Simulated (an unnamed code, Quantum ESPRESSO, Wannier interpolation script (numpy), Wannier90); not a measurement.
**Spin Hall response of ZrAl3**

How well does ZrAl3 turn a charge current into a spin current?

Program: the unnamed code. Level of theory: PBE, plane waves, spinors with spin–orbit coupling; Wannier interpolation. Results are calculated unless marked as measured.

## 1. Starting point

Symmetry: Pm-3m, No. 221, cubic system. Conventional cell: a = 4.082 Å, b = 4.082 Å, c = 4.082 Å, α = 90.00°, β = 90.00°, γ = 90.00°. Nearest to Zr lie 12 Al at 2.89 Å. Nearest to Al lie 4 Zr at 2.89 Å and 8 Al at 2.89 Å. Farther neighbours are not listed.

The cell is taken from the Materials Project. The cell comes from a database of computed structures and need not be a phase that has been made.

## 2. The state with spin–orbit coupling

A spin Hall current needs spin–orbit coupling here, so the states are spinors from the start. The run fixes the density and the energy scale for the windows of the Wannier step. A path through the zone is solved too, as a test for the model.

File input.yaml:

```yaml
crystal:
  lattice:
    - [4.08195981, 0.0, 0.0]
    - [0.0, 4.08195981, 0.0]
    - [0.0, 0.0, 4.08195981]
  atoms:
    - { symbol: Zr, position: [0.0, 0.0, 0.0] }
    - { symbol: Al, position: [0.0, 0.5, 0.5] }
    - { symbol: Al, position: [0.5, 0.0, 0.5] }
    - { symbol: Al, position: [0.5, 0.5, 0.0] }
kpoints:
  mp_grid: { grid: [4, 4, 4] }
  band_path:
    path:
      - [0.0, 0.0, 0.0]
      - [0.0, 0.5, 0.0]
      - [0.5, 0.5, 0.0]
      - [0.0, 0.0, 0.0]
      - [0.5, 0.5, 0.5]
      - [0.0, 0.5, 0.0]
    npoints: 15
scf:
  occupations: { method: fermi_dirac, width: 0.05 }
  n_extra_bands: 31
  max_iter: 120
hamiltonian:
  xc: pbe
magnetization:
  noncollinear: true
  spin_orbit: true
output:
  write_bands: true
  eigenvalues: true
checkpoint:
  write: ck
```

On the command line:

```console
dft run input.yaml --threads 4 --pin off --max-ram 9216MiB --backend cpu --events-out ev --progress --plain --runs-dir out
```

Numbers of over 12 decimals in the logs are rounded to 6 here.

The log of the run:

```text
scf.n_extra_bands = 31 over 21 filled bands (N_el = 21.0): the run solves 52 bands
Engine: dft, aarch64-unknown-linux-gnu
Pseudopotentials: kind: paw_fr
Pseudopotential: Zr, paw_fr, valence charge 12, recommended cutoff 420 eV (normal), Zr.paw#standard-fr
Pseudopotential: Al, paw_fr, valence charge 3, recommended cutoff 420 eV (normal), Al.paw#standard-fr
Functional definition: PBE
  parameter kappa = 0.804
  parameter beta = 0.066725
  exchange = pbe_x(kappa = kappa, mu = beta*pi^2/3)
  correlation = pbe_c(beta = beta)
non-collinear run that drives no moment, with spin-orbit: no starting moment large enough to seed its density (crystal.atoms[].spin), no starting occupations that ask for one, no magnetisation constraint and no magnetic field, so the semilocal B_xc is pinned to zero
Crystal: 4 atoms, lattice volume = 68.015 Å³
Basis set: ecut = 420 eV, 1357 PW (Γ)
Bands: 52, of which v1, the nominal top of the filled ones, is band 21 counted from 1 (20 counted from 0)
Symmetry: 48 space group operations + 48 with time reversal
Magnetic group: BNS 221.93 (UNI 1595), of the structure as read, at distance tolerance 4.1e-5 Å
k-points: 10 of 64
Projection manifold: j_resolved (fully-relativistic pseudo-atomic orbitals)
Non-local potential: Zr, projectors of the file, l = 0: 3, l = 1: 4, l = 2: 4, l = 3: 4
Non-local potential: Al, projectors of the file, l = 0: 2, l = 1: 4, l = 2: 2
PAW form: soft (Blöchl's): semilocal exchange-correlation on the pseudo side does not see the compensation charge
PAW one-centre angular grid: Zr, 590 points (default); XC on 64 Gauss nodes
PAW one-centre angular grid: Al, 110 points (default); XC on 64 Gauss nodes
Initial density: superposition of atomic densities (chi_scale 0.1, normalization cell, long waves kept (reshape's long-wave potential 0.00 eV rms))
Initial wavefunctions: pseudopotential atomic-orbital guess
Functional: x = pbe(κ = 0.804, μ = 0.219515), c = pbe(β = 0.066725)
SCF iter   1: F=—  HF=-5799.420365 eV  |F-HF|=—  |Δ(HF+E_count)|=         —  Δρ=2.84e-2  dr2=9.35e-1  dr2_m=0.00e0 (ungated)  ethr=3.10e-3  |M|=0.00e0 ∫|m|=0.00e0 μB  |m|>n=0.0e0 m-floor=0.0e0 τ_xc=0.0e0  β_m=0.30  ⟨swp⟩=5.4  Hψ=1536  notcnv=0  defer=96
preconditioner: auto → Kerker (q_TF=auto, 2.243 Å⁻¹)  [metal: Δε(μ)=0.061 eV  Ē_g=10.462 eV  σ=0.050 eV  W_gap=0.28  n_scr=18 (ndim 8)  ℏωp=16.2 eV  f_vac=0.000  D(μ)=1.82/eV (n_scr^D=18)]
spin=Noncollinear: Kerker preconditioning applied to the charge; magnetization (m_x, m_y, m_z) channels mix plain (no charge-response kernel on spin).
SCF iter   2: F=—  HF=-5799.311962 eV  |F-HF|=—  |Δ(HF+E_count)|=   1.08e-1  Δρ=2.22e-2  dr2=5.43e-1  dr2_m=0.00e0 (ungated)  ethr=3.10e-3  |M|=0.00e0 ∫|m|=0.00e0 μB  |m|>n=0.0e0 m-floor=0.0e0 τ_xc=0.0e0  β_m=0.65  ⟨swp⟩=1.0  Hψ=300  notcnv=0  defer=102
preconditioner: auto → Resta (q_TF=auto, 2.243 Å⁻¹)  ε∞=3.4  [insulator: Δε(μ)=0.628 eV  Ē_g=10.472 eV  σ=0.050 eV  W_gap=0.59  n_scr=18 (ndim 8)  ℏωp=16.2 eV  f_vac=0.000  D(μ)=1.90/eV (n_scr^D=18)  ε∞_Penn≈3.4]
spin=Noncollinear: Resta preconditioning applied to the charge; magnetization (m_x, m_y, m_z) channels mix plain (no charge-response kernel on spin).
SCF iter   3: F=—  HF=-5799.107979 eV  |F-HF|=—  |Δ(HF+E_count)|=   2.04e-1  Δρ=3.70e-3  dr2=1.90e-2  dr2_m=0.00e0 (ungated)  ethr=2.59e-3  |M|=0.00e0 ∫|m|=0.00e0 μB  |m|>n=0.0e0 m-floor=0.0e0 τ_xc=0.0e0  β_m=0.63  ⟨swp⟩=2.6  Hψ=259  notcnv=0  defer=112
SCF iter   4: F=—  HF=-5799.102678 eV  |F-HF|=—  |Δ(HF+E_count)|=   5.30e-3  Δρ=1.13e-3  dr2=4.65e-4  dr2_m=0.00e0 (ungated)  ethr=9.03e-5  |M|=0.00e0 ∫|m|=0.00e0 μB  |m|>n=0.0e0 m-floor=0.0e0 τ_xc=0.0e0  β_m=0.78  ⟨swp⟩=1.8  Hψ=272  notcnv=0  defer=204
SCF iter   5: F=—  HF=-5799.102615 eV  |F-HF|=—  |Δ(HF+E_count)|=   6.27e-5  Δρ=2.08e-4  dr2=3.49e-5  dr2_m=0.00e0 (ungated)  ethr=2.21e-6  |M|=0.00e0 ∫|m|=0.00e0 μB  |m|>n=0.0e0 m-floor=0.0e0 τ_xc=0.0e0  β_m=0.86  ⟨swp⟩=2.0  Hψ=258  notcnv=0  defer=204
SCF iter   6: F=—  HF=-5799.102607 eV  |F-HF|=—  |Δ(HF+E_count)|=   8.27e-6  Δρ=2.48e-5  dr2=4.65e-7  dr2_m=0.00e0 (ungated)  ethr=1.66e-7  |M|=0.00e0 ∫|m|=0.00e0 μB  |m|>n=0.0e0 m-floor=0.0e0 τ_xc=0.0e0  β_m=0.93  ⟨swp⟩=2.3  Hψ=293  notcnv=0  defer=204
SCF iter   7: F=-5799.102607 eV  HF=-5799.102607 eV  |F-HF|=7.14e-10  |Δ(HF+E_count)|=   2.19e-8  Δρ=2.73e-6  dr2=4.39e-9  dr2_m=0.00e0 (ungated)  ethr=4.76e-10  |M|=0.00e0 ∫|m|=0.00e0 μB  |m|>n=0.0e0 m-floor=0.0e0 τ_xc=0.0e0  ⟨swp⟩=11.0  Hψ=1393  notcnv=0
SCF 1 converged in 7 iterations: F = -5799.102607 eV  dr2 = 4.39e-9
  greatest PAW one-centre occupation: 0.996 electrons in one spin orbital (limit 2), on the Zr atom at site 0 (counted from 0), in its partial waves of l = 0
NSCF: frozen V_eff on 76 k-points
SCF converged after 7 iterations
Magnetization: |M| = 0.0000 μB,  M = (+0.0000, +0.0000, +0.0000) μB
Absolute magnetization: 0.0000 μB (∫|m|)
  site 0: m = (+0.0000, +0.0000, +0.0000) μB, |m| = 0.0000 μB  (R = 1.19 Å)
  site 1: m = (+0.0000, +0.0000, +0.0000) μB, |m| = 0.0000 μB  (R = 1.19 Å)
  site 2: m = (+0.0000, +0.0000, +0.0000) μB, |m| = 0.0000 μB  (R = 1.19 Å)
  site 3: m = (+0.0000, +0.0000, +0.0000) μB, |m| = 0.0000 μB  (R = 1.19 Å)
Free energy (F): -5799.102607 eV
Harris-Foulkes:  -5799.102607 eV  (|F-HF|=7.14e-10)
Internal energy: -5799.085366 eV  (E = F + TS)
E sigma→0 (E₀):  -5799.093986 eV
Entropy (-TS):   -0.017241 eV (-4.310 meV/atom)
Fermi energy:    11.133596 eV
--- Per-component energies (eV) ---
  E_band       = -83.337998
  E_kinetic    = 405.429279
  E_local      = -857.542383  (includes V_loc(G=0)·N_el)
  E_nonlocal   = 111.862507
  E_hartree    = 314.759567
  E_xc         = -282.718621
  E_vxc        = -280.359625  (∫ρ·V_xc dr)
  E_paw        = -4357.697346  (= ΣΔE_a)
  E_vpaw       = -92.246266  (= ΣTr[D̂ρ^β])
  E_aug_tail   = 0.000018  (compensation charges beyond the density's cutoff)
  E_ewald      = -1133.178387
  E_smearing   = -0.017241  (= −TS)
  E_closure    = 0.000000  (closes the sum)
  Σ components = -5799.102607   (vs F -5799.102607, Δ=0.00e0)
--- Band table (eV; the first three rows and the last of 10) ---
  k-point 0: bands = [... 17 lower, 8.9706, 8.9706, 8.9706, 11.1945, 11.1945, 11.1945, 11.1945, 11.2548, ... 27 higher]
  k-point 1: bands = [... 17 lower, 8.6123, 9.8409, 9.8409, 11.3910, 11.3910, 11.3964, 11.3964, 11.4723, ... 27 higher]
  k-point 2: bands = [... 17 lower, 8.3011, 11.3233, 11.3233, 11.6029, 11.6029, 11.7425, 11.7425, 11.8502, ... 27 higher]
  k-point 9: bands = [... 17 lower, 7.8433, 8.0103, 8.0103, 8.0103, 8.0103, 11.7488, 11.7488, 12.9586, ... 27 higher]
```

Wall time 12 s (4 threads of Arm Neoverse V1, shared host); peak memory 0.59 GiB.

This step gave:

```
Fermi energy : 11.13 eV
```

The run, held to time reversal, converged; its Fermi energy lies at 11.13 eV on this program's zero.

## 3. Overlaps and projections

The dense sums are done on a tight-binding model made from this coarse mesh. The frozen window covers the Fermi energy, where the model has to be best; the outer window reaches high to give the trial orbitals states to project on.

Trial orbitals: Zr 5s, Zr 5p, Zr 4d, Al 3s and Al 3p (42 spinor functions). The windows are counted from the Fermi energy of the run before: outer to 37.6 eV above it, frozen to 2.0 eV.

input.yaml, the sections that differ from step 2:

```yaml
kpoints:
  mp_grid: { grid: [4, 4, 4] }
checkpoint:
  read: ck
output:
  wannier:
    kmesh: [3, 3, 3]
    projections:
      - { species: Zr, l: s, shell: 5 }
      - { species: Zr, l: p, shell: 5 }
      - { species: Zr, l: d, shell: 4 }
      - { species: Al, l: s, shell: 3 }
      - { species: Al, l: p, shell: 3 }
    seedname: w
    disentanglement: { window: [0.39, 48.76], frozen_window: [0.39, 13.13] }
# crystal, scf, hamiltonian, magnetization: as in step 2
```

The log of the run:

```text
Zr: the file doesn't list 5p, so it is added from the neutral free atom; the dataset's partial waves leave at most 3.6e-4 of an orbital's norm unspanned inside its sphere
[...]
Crystal: 4 atoms, lattice volume = 68.015 Å³
Basis set: ecut = 420 eV, 1357 PW (Γ)
Bands: 52, of which v1, the nominal top of the filled ones, is band 21 counted from 1 (20 counted from 0)
Symmetry: 48 space group operations + 48 with time reversal
[...]
k-points: 10 of 64
Projection manifold: j_resolved (fully-relativistic pseudo-atomic orbitals)
[...]
Stability of the state it starts from, as read at its close in the noncollinear treatment: not read negative (Ritz values of 1 − χ₀K, real part plus size of imaginary part, from 0.96 to 1.2, by its mixing steps under the symmetry group of the SCF that read it)
[...]
iter 1 solved again at ethr=4.68e-7 eV; its pass at ethr=3.10e-3 eV (dr2=9.83e-5 eV) is discarded
SCF iter   1: F=—  HF=-5799.102610 eV  |F-HF|=—  |Δ(HF+E_count)|=         —  Δρ=2.93e-6  dr2=4.24e-9  dr2_m=0.00e0 (ungated)  ethr=4.68e-7  |M|=0.00e0 ∫|m|=0.00e0 μB  |m|>n=0.0e0 m-floor=0.0e0 τ_xc=0.0e0  β_m=0.30  ⟨swp⟩=5.5  Hψ=2263  notcnv=0  defer=4
eigensolver tolerance schedule: the retry pair's looser diagonalisation over-reported the residual by 23192.98 of it (diagonalisation noise at an unbounded share of the residual, at the tolerance the schedule requests for it); recorded, not acted on — ethr = c·dr2/N_el stays at c = 1.0e-1
[...]
SCF iter   2: F=-5799.102607 eV  HF=-5799.102607 eV  |F-HF|=6.30e-10  |Δ(HF+E_count)|=   2.83e-6  Δρ=2.11e-6  dr2=2.47e-9  dr2_m=0.00e0 (ungated)  ethr=2.02e-11  |M|=0.00e0 ∫|m|=0.00e0 μB  |m|>n=0.0e0 m-floor=0.0e0 τ_xc=0.0e0  ⟨swp⟩=9.3  Hψ=1164  notcnv=0
SCF 1 converged in 2 iterations: F = -5799.102607 eV  dr2 = 2.47e-9
[...]
NSCF: frozen V_eff on 6 k-points
the Wannier pass solved 6 of the 27 points of its mesh, and has the states at the others by symmetry: states obtained by the crystal's operations at points that were solved too leave a residual of 3.61e-13 eV (read by the count's bands and the next), within 5.56e-6 eV
[...]
SCF converged after 2 iterations
Magnetization: |M| = 0.0000 μB,  M = (+0.0000, +0.0000, +0.0000) μB
Absolute magnetization: 0.0000 μB (∫|m|)
  site 0: m = (+0.0000, +0.0000, +0.0000) μB, |m| = 0.0000 μB  (R = 1.19 Å)
  site 1: m = (+0.0000, +0.0000, +0.0000) μB, |m| = 0.0000 μB  (R = 1.19 Å)
  site 2: m = (+0.0000, +0.0000, +0.0000) μB, |m| = 0.0000 μB  (R = 1.19 Å)
  site 3: m = (+0.0000, +0.0000, +0.0000) μB, |m| = 0.0000 μB  (R = 1.19 Å)
Free energy (F): -5799.102607 eV
[...]
Internal energy: -5799.085366 eV  (E = F + TS)
E sigma→0 (E₀):  -5799.093986 eV
Entropy (-TS):   -0.017241 eV (-4.310 meV/atom)
Fermi energy:    11.133599 eV
[...]
--- Band table (eV; the first three rows and the last of 10) ---
  k-point 0: bands = [... 17 lower, 8.9706, 8.9706, 8.9706, 11.1945, 11.1945, 11.1945, 11.1945, 11.2548, ... 27 higher]
  k-point 1: bands = [... 17 lower, 8.6123, 9.8409, 9.8409, 11.3910, 11.3910, 11.3964, 11.3964, 11.4723, ... 27 higher]
  k-point 2: bands = [... 17 lower, 8.3011, 11.3233, 11.3233, 11.6029, 11.6029, 11.7425, 11.7425, 11.8502, ... 27 higher]
  k-point 9: bands = [... 17 lower, 7.8433, 8.0103, 8.0103, 8.0103, 8.0103, 11.7488, 11.7488, 12.9586, ... 27 higher]
```

It took 17 s on 4 threads; peak memory 0.87 GiB; 57 s of CPU time.

The run wrote the overlaps, projections and energies for the next step.

## 4. Sums over the zone

The spin Berry curvature peaks sharply where spin–orbit coupling splits states near the Fermi energy, so the sum is repeated on finer meshes, and a temperature smooths the occupation step.

A script picks the subspace from the projections, lowers the spread by a short descent, and takes spin and orbital operators from the orthonormalised projections. Pairs of states closer than 0.02 eV are damped in the spin and orbital sums (the key broadening serves the optics alone). Meshes are rounded to multiples of the Wannier mesh, and the results are averaged over the point group, which imposes its zeros and equalities. The tops of the windows are set anew from the energies on the Wannier mesh. 

File berry.in:

```
seed = w
model = projections
fermi_energy = 11.13360
temperature = 300
threads = 4
electrons = 13
meshes = 24 24 24  51 51 51  78 78 78
reduce_mesh = true
outer_window = 0.39 48.67
frozen_window = 0.39 13.13
subspace_iterations = 15
spread_steps = 150
start = atomic
broadening = 0.1
bands_file = bands.tsv
path = 0 0 0  0 0.5 0  0.5 0.5 0  0 0 0  0.5 0.5 0.5  0 0.5 0
check_window = 1.5
```

On the command line:

```console
python berry.py berry.in
```

The log of the run:

```text
Wannier interpolation of Berry-phase quantities

 bands 136, functions 42, k-points 27 (3 3 3), neighbours 6
 states in the outer window: 118 to 122; frozen: 20 to 20
 subspace: Omega_I = 46.1272 A^2 after 15 iterations; least singular value of the projections 1.06e-01; spread descent 25 steps; share on the trial orbitals 0.9736
 total spread 76.4246 A^2
   n      centre (A)                     spread (A^2)
   1    0.0000    0.0000    0.0000     2.3979
   2    0.0000    0.0000    0.0000     2.3979
   3    0.0000    0.0000    0.0000     2.3879
   4    0.0000    0.0000    0.0000     2.3879
   5    0.0000    0.0000    0.0000     2.3840
   6    0.0000    0.0000    0.0000     2.3840
[...]
sums are averaged over 96 operations of the point group (48 with time reversal)
 Fermi level of the model for 13 electrons at 300 K: 10.9320 eV (-202 meV from the typed one)

 bands on the path within 1.5 eV of the Fermi level: miss against the run's own, r.m.s. 165.8 meV, largest 1151 meV (918 levels)
 model ready after 9 s

 anomalous Hall conductivity at the Fermi level (S/cm)
   mesh            T = 0: yz          zx          xy    |  T: yz          zx          xy       seconds   points summed
   24   24   24          0.0         0.0         0.0  |         0.0         0.0         0.0      16.0     13824
   51   51   51          0.0         0.0         0.0  |         0.0         0.0         0.0       5.3      4455
   78   78   78          0.0         0.0         0.0  |         0.0         0.0         0.0      17.8     15120
 mesh 24 24 24: spin Hall z:xy x:yz y:zx     -29.2     -29.2     -29.2; orbital    1723.5    1723.5    1723.5; Nernst   0.000   0.000   0.000
 mesh 51 51 51: spin Hall z:xy x:yz y:zx     -32.9     -32.9     -32.9; orbital    1751.7    1751.7    1751.7; Nernst   0.000   0.000   0.000
 mesh 78 78 78: spin Hall z:xy x:yz y:zx     -26.5     -26.5     -26.5; orbital    1756.4    1756.4    1756.4; Nernst   0.000   0.000   0.000
 largest part removed by the averaging on the shifted mesh 24 24 24 (noise of model and mesh): ahc 0, shc 7, ohc 120

 at the Fermi level, T = 300 K: states below 13.001, density of states 1.433 /eV a cell
[...]
plasma energies xx yy zz (eV):    7.016    7.016    7.016
[...]
spin Hall conductivity ((hbar/e) S/cm); rows current, columns field
   x         0.0        0.0        0.0
             0.0        0.0      -26.5
             0.0       26.5        0.0
   y         0.0        0.0       26.5
             0.0        0.0        0.0
           -26.5        0.0        0.0
   z         0.0      -26.5        0.0
            26.5        0.0        0.0
             0.0        0.0        0.0
 orbital (atom-centred) Hall conductivity ((hbar/e) S/cm); rows current, columns field
   x         0.0        0.0        0.0
             0.0        0.0     1756.4
             0.0    -1756.4        0.0
   y         0.0        0.0    -1756.4
             0.0        0.0        0.0
          1756.4        0.0        0.0
   z         0.0     1756.4        0.0
         -1756.4        0.0        0.0
             0.0        0.0        0.0
[...]
done after 48 s
```

Elapsed: 48 s, on 4 threads; peak memory 0.32 GiB; 2.9 min of CPU time.

The model misses the run's bands near the Fermi energy by more than 50 meV r.m.s. or 400 meV, so its sums are not taken as properties.

This step gave:

```
least singular value of the projections            : 0.1056
miss along the path near the Fermi energy, r.m.s.  : 0.1658 eV
miss along the path near the Fermi energy, largest : 1.151 eV
```

## 5. Summary of results

| Quantity | Value |
| --- | --- |
| Hall conductivities | none obtained |

No Hall value is taken from this chain: the model missed its limits, as told above.

[Logs and program files are shortened in this print: banners, set-up blocks, solver, clock and traceback lines can be left out without a mark of their own.]

[Logs are printed without paths, hosts, clocks, repeated set-up lines and the standing remarks that a program may print on its own settings, such as how far it seeks lower states.]

[Hosts, paths, dates, database ids (printed as entryN), source tags and the programs' standing remarks are cut or masked in the printed files.]

[Where a cell is said to come from a database of computed structures, the database is the Materials Project.]

[Lattice constants of own cells that a recipe calls measured were typed without a cited source.]

[This study's Quantum ESPRESSO runs used version 7.5.]
